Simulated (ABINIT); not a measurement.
# Quasiparticle gap of SnS2 (P-3m1) in ABINIT

Aim: the G0W0 gap of SnS2 (P-3m1) on PBE, step by step.

Method: PBE and many-body steps on it, plane waves, in ABINIT 10.8.3.

## Step 1: The starting structure

It takes space group P-3m1 (No. 164, trigonal). The conventional cell has a = 3.646 Å, b = 3.646 Å, c = 5.893 Å, α = 90.00°, β = 90.00°, γ = 120.00°. Nearest to Sn lie 6 S at 2.58 Å. Nearest to S lie 3 Sn at 2.58 Å. Farther neighbours and most contacts between anions are not listed.

Structure file:

```cif
data_structure
_symmetry_space_group_name_H-M 'P 1'
_symmetry_Int_Tables_number 1
_cell_length_a 3.6456
_cell_length_b 3.6456
_cell_length_c 5.8934
_cell_angle_alpha 90.000
_cell_angle_beta 90.000
_cell_angle_gamma 120.000
_cell_volume 67.83
loop_
_atom_site_label
_atom_site_type_symbol
_atom_site_fract_x
_atom_site_fract_y
_atom_site_fract_z
_atom_site_occupancy
Sn1 Sn 0.00000 0.00000 0.00000 1
S2 S 0.33333 0.66667 0.25232 1
S3 S 0.66667 0.33333 0.74768 1
```

 The runs that relaxed it are not among those shown.

## Step 2: Ground state

This step: ABINIT 10.8.3; DFT, PBE, plane waves, norm-conserving pseudopotentials.

The ground-state density comes first.

run.abi reads:

```
acell 3*1.0 Angstrom
rprim 
  3.645599877581 0.000000028408 0.000000000000
  -1.822799963392 3.157182091815 0.000000000000
  0.000000000000 0.000000000000 5.893400000000
ntypat 2
znucl 50 16
natom 3
typat 1 2 2
xred 
  0.000000000000 0.000000000000 0.000000000000
  0.333333333333 0.666666666667 0.252321583226
  0.666666666667 0.333333333333 0.747678416774
pp_dirpath "pseudos"
pseudos "Sn.upf, S.upf"
ecut 38
ngkpt 6 6 4
nshiftk 1
shiftk 0 0 0
kptopt 1
chksymbreak 0
nband 22
occopt 1
tolvrs 1e-10
nstep 60
prtwf 0
optforces 0
optstress 0
indata_prefix "in"
outdata_prefix "out"
tmpdata_prefix "tmp"
```

On the command line:

```console
> OMP_NUM_THREADS=1 mpirun -n 4 abinit run.abi > log
```

Numbers of over 12 decimals in the logs are rounded to 6 here.

Log:

```text
.Version 10.8.3 of ABINIT. v10.8.2 released Aug 2026.

 Symmetries : space group P-3 m 1 (#164); Bravais hP (primitive hexag.)
================================================================================
 Values of the parameters that define the memory need of the present run
     intxc =       0    ionmov =       0      iscf =       7    lmnmax =       6
     lnmax =       6     mgfft =      64  mpssoang =       3    mqgrid =    3091
     natom =       3  nloc_mem =       1    nspden =       1   nspinor =       1
    nsppol =       1      nsym =      12    n1xccc =    2501    ntypat =       2
    occopt =       1   xclevel =       2
-    mband =          22        mffmem =           1         mkmem =           6
       mpw =        5155          nfft =      102400          nkpt =          24
================================================================================
  Rough estimation (10% accuracy) of disk space for files :
================================================================================

--------------------------------------------------------------------------------
------------- Echo of variables that govern the present computation ------------
--------------------------------------------------------------------------------
 -outvars: echo values of preprocessed input variables --------
            acell      1.8897261259E+00  1.8897261259E+00  1.8897261259E+00 Bohr

      chksymbreak           0
             ecut      3.80000000E+01 Hartree
-          fftalg         312

              ixc     -101130
              kpt      0.00000000E+00  0.00000000E+00  0.00000000E+00
                       1.66666667E-01  0.00000000E+00  0.00000000E+00
                       3.33333333E-01  0.00000000E+00  0.00000000E+00
                       5.00000000E-01  0.00000000E+00  0.00000000E+00
                       1.66666667E-01  1.66666667E-01  0.00000000E+00
                       3.33333333E-01  1.66666667E-01  0.00000000E+00
                       3.33333333E-01  3.33333333E-01  0.00000000E+00
                       0.00000000E+00  0.00000000E+00  2.50000000E-01
                       1.66666667E-01  0.00000000E+00  2.50000000E-01
   [... 13 further rows ...]
                       3.33333333E-01  1.66666667E-01  5.00000000E-01
                       3.33333333E-01  3.33333333E-01  5.00000000E-01
         kptrlatt        6    0    0      0    6    0      0    0    4
          kptrlen      4.13351120E+01
P           mkmem           6
            natom           3
            nband          22
            ngfft          40      40      64
             nkpt          24
            nstep          60
             nsym          12
           ntypat           2
              occ      2.000000  2.000000  2.000000  2.000000  2.000000  2.000000
                       2.000000  2.000000  2.000000  2.000000  2.000000  2.000000
                       2.000000  2.000000  2.000000  2.000000  2.000000  0.000000
                       0.000000  0.000000  0.000000  0.000000
        optforces           0
        optstress           0
            prtwf           0
            rprim      3.6455998776E+00  2.8408000000E-08  0.0000000000E+00
[...]
spgroup         164

           tolvrs      1.00000000E-10

             xred      0.0000000000E+00  0.0000000000E+00  0.0000000000E+00
[...]
znucl       50.00000   16.00000

================================================================================

 chkinp: Checking input parameters for consistency.

================================================================================
== DATASET  1 ==================================================================
-   mpi_nproc: 4, omp_nthreads: 1 (-1 if OMP is not activated)

--- !DatasetInfo
iteration_state: {dtset: 1, }
dimensions: {natom: 3, nkpt: 24, mband: 22, nsppol: 1, nspinor: 1, nspden: 1, mpw: 5155, }
cutoff_energies: {ecut:  38.0, pawecutdg:  -1.0, }
electrons: {nelect:   3.40000000E+01, charge:   0.00000000E+00, occopt:   1.00000000E+00, tsmear:   1.00000000E-02, }

 Real(R)+Recip(G) space primitive vectors, cartesian coordinates (Bohr,Bohr^-1):
 R(1)=  6.8891853  0.0000001  0.0000000  G(1)=  0.1451550  0.0838053  0.0000000
 R(2)= -3.4445927  5.9662095  0.0000000  G(2)= -0.0000000  0.1676106  0.0000000
 R(3)=  0.0000000  0.0000000 11.1369120  G(3)=  0.0000000  0.0000000  0.0897915
 Unit cell volume ucvol=  4.5775295E+02 bohr^3
 Angles (23,13,12)=  9.00000000E+01  9.00000000E+01  1.20000000E+02 degrees

 getcut: wavevector=  0.0000  0.0000  0.0000  ngfft=  40  40  64
         ecut(hartree)=     38.000   => boxcut(ratio)=   2.07090

--- Pseudopotential description ------------------------------------------------
- Sn Generated using ONCVPSP code by D. R. Hamann
- 50.00000  22.00000  171031                  znucl, zion, pspdat
12 -101130 2 -1 1628                          pspcod,pspxc,lmax,lloc,mmax
     nproj     2     2     2
  pspatm : epsatm=   27.31087254
         --- l  ekb(1:nproj) -->
[...]
pspatm: atomic psp has been read  and splines computed

- S Generated using ONCVPSP code by D. R. Hamann
- 16.00000   6.00000  220131                  znucl, zion, pspdat
12 -101130 2 -1 1148                          pspcod,pspxc,lmax,lloc,mmax
     nproj     2     2     2
  pspatm : epsatm=    9.04179067
         --- l  ekb(1:nproj) -->
[...]
pspatm: atomic psp has been read  and splines computed

   1.54341143E+03                                ecore*ucvol(ha*bohr**3)
--------------------------------------------------------------------------------

_setup2: Arith. and geom. avg. npw (full set) are    5122.229    5122.215

================================================================================

--- !BeginCycle
iteration_state: {dtset: 1, }
solver: {iscf: 7, nstep: 60, nline: 4, wfoptalg: 0, }
tolerances: {tolvrs: 1.00E-10, }

     iter   Etot(hartree)      deltaE(h)  residm     vres2
 ETOT  1  -243.03358423366    -2.430E+02 4.553E-01 2.724E+02
 ETOT  2  -243.60348609152    -5.699E-01 3.436E-02 4.216E+01
 ETOT  3  -243.60903438830    -5.548E-03 3.533E-03 1.025E+00
 ETOT  4  -243.60908824205    -5.385E-05 1.253E-03 1.695E-01
 ETOT  5  -243.60910509527    -1.685E-05 3.102E-03 3.105E-02
 ETOT  6  -243.60911398370    -8.888E-06 2.617E-04 4.738E-03
 ETOT  7  -243.60911420716    -2.235E-07 4.477E-04 1.061E-04
 ETOT  8  -243.60911421143    -4.275E-09 7.321E-05 2.414E-05
 ETOT  9  -243.60911421301    -1.583E-09 5.098E-05 1.367E-07
 ETOT 10  -243.60911421301     8.441E-12 2.320E-05 3.025E-09
 ETOT 11  -243.60911421302    -1.302E-11 1.133E-05 8.054E-11

 At SCF step   11       vres2   =  8.05E-11 < tolvrs=  1.00E-10 =>converged.

--- !ResultsGS
iteration_state: {dtset: 1, }
comment   : Summary of ground state results
lattice_vectors:
- [  6.8891853,   0.0000001,   0.0000000, ]
- [ -3.4445927,   5.9662095,   0.0000000, ]
- [  0.0000000,   0.0000000,  11.1369120, ]
lattice_lengths: [   6.88919,    6.88919,   11.13691, ]
lattice_angles: [ 90.000,  90.000, 120.000, ] # degrees, (23, 13, 12)
lattice_volume:   4.5775295E+02
convergence: {deltae: -1.302E-11, res2:  8.054E-11, residm:  1.133E-05, diffor:  0.000E+00, }
etotal    :  -2.43609114E+02
entropy   :   0.00000000E+00
fermie    :   1.74415791E-01
cartesian_stress_tensor: null
pressure_GPa: null
xred      :
- [  0.0000E+00,   0.0000E+00,   0.0000E+00, Sn]
- [  3.3333E-01,   6.6667E-01,   2.5232E-01,  S]
- [  6.6667E-01,   3.3333E-01,   7.4768E-01,  S]
cartesian_forces: null
force_length_stats: {min: null, max: null, mean: null, }

 Integrated electronic density in atomic spheres:
 ------------------------------------------------
 Atom  Sphere_radius  Integrated_density
[...]
2        2.00000          3.87992225
    3        2.00000          3.87992225
================================================================================

 ----iterations are completed or convergence reached----

 Mean square residual over all n,k,spin=   67.592E-09; max=  11.330E-06
 reduced coordinates (array xred) for    3 atoms
       0.000000000000      0.000000000000      0.000000000000
       0.333333333333      0.666666666667      0.252321583226
       0.666666666667      0.333333333333      0.747678416774
 rms dE/dt=  0.0000E+00; max dE/dt=  0.0000E+00; dE/dt below (all hartree)
    1       0.000000000000      0.000000000000      0.000000000000
    2       0.000000000000      0.000000000000      0.000000000000
    3       0.000000000000      0.000000000000      0.000000000000

 cartesian coordinates (angstrom) at end:
    1      0.000000     0.000000     0.000000
    2     -1.6401e-08     2.104788     1.487032
    3      1.822800     1.052394     4.406368
 length scales=  1.889726125908  1.889726125908  1.889726125908 bohr
              =  1.000000000000  1.000000000000  1.000000000000 angstroms
 prteigrs : about to open file out_EIG
 Fermi (or HOMO) energy (hartree) =   0.17442   Average Vxc (hartree)=  -0.36159
 Eigenvalues (hartree) for nkpt=  24  k points:
 kpt#   1, nband= 22, wtk=  0.00694, kpt=  0.0000  0.0000  0.0000 (reduced coord)
  -4.56547   -2.94014   -2.94014   -2.93983   -0.59582   -0.59582   -0.59422   -0.59324
  -0.59324   -0.33102   -0.25662   -0.03460    0.15326    0.15326    0.16255    0.16255
   0.17442    0.24514    0.31113    0.37551    0.37551    0.50054
 prteigrs : prtvol=0 or 1, do not print more k-points.

--- !EnergyTerms
iteration_state     : {dtset: 1, }
comment             : Components of total free energy in Hartree
kinetic             :  8.49246836677786E+01
hartree             :  1.00288497086164E+02
xc                  : -3.33326306393705E+01
Ewald energy        : -1.11584564791588E+02
psp_core            :  3.37171267250915E+00
local_psp           : -2.84198039500099E+02
non_local_psp       : -3.07877270841275E+00
total_energy        : -2.43609114213018E+02
total_energy_eV     : -6.62894169989174E+03
band_energy         : -3.28247635727485E+01

== END DATASET(S) ==============================================================
================================================================================

 -outvars: echo values of variables after computation  --------
           etotal     -2.4360911421E+02
            nband          22
             nkpt          24
          spgroup         164
 [... the other variables as echoed above ...]

 Calculation completed.
```

Wall time 26 s (4 MPI ranks of Intel Xeon Platinum 8488C (Sapphire Rapids), shared host); peak memory 0.39 GiB.

Numbers from this step:

```yaml
total_energy: -6628.9417 eV
gap: 1.447 eV
k_of_the_valence_top: 0, 0, 0
k_of_the_conduction_bottom: 0.5, 0, 0.25
least_direct_gap: 1.891 eV
```

The gap is indirect, with the least direct gap 0.44 eV higher.

(Continued in part 2 of 3.)

[Paths, hosts, dates, memory and timing lines, banners, echoed tables and standing remarks are left out of the program output.]

[Logs are printed without paths, hosts, clocks, repeated set-up lines and the standing remarks that a program may print on its own settings, such as how far it seeks lower states.]

[Runs of the session that timed out or met a known fault of the program may be left out.]

[Hosts, paths, dates, database ids (printed as entryN), source tags and the programs' standing remarks are cut or masked in the printed files.]

[G0W0 gaps are taken among the corrected bands and points alone; a level outside them can change the order at an edge.]

[Where the unnamed code stands beside ABINIT at settings called matched, ABINIT's density can come from a denser mesh and the files from another edition; pairs whose starting gaps differed by over 0.03 eV were left out, so agreement reads better than it is.]
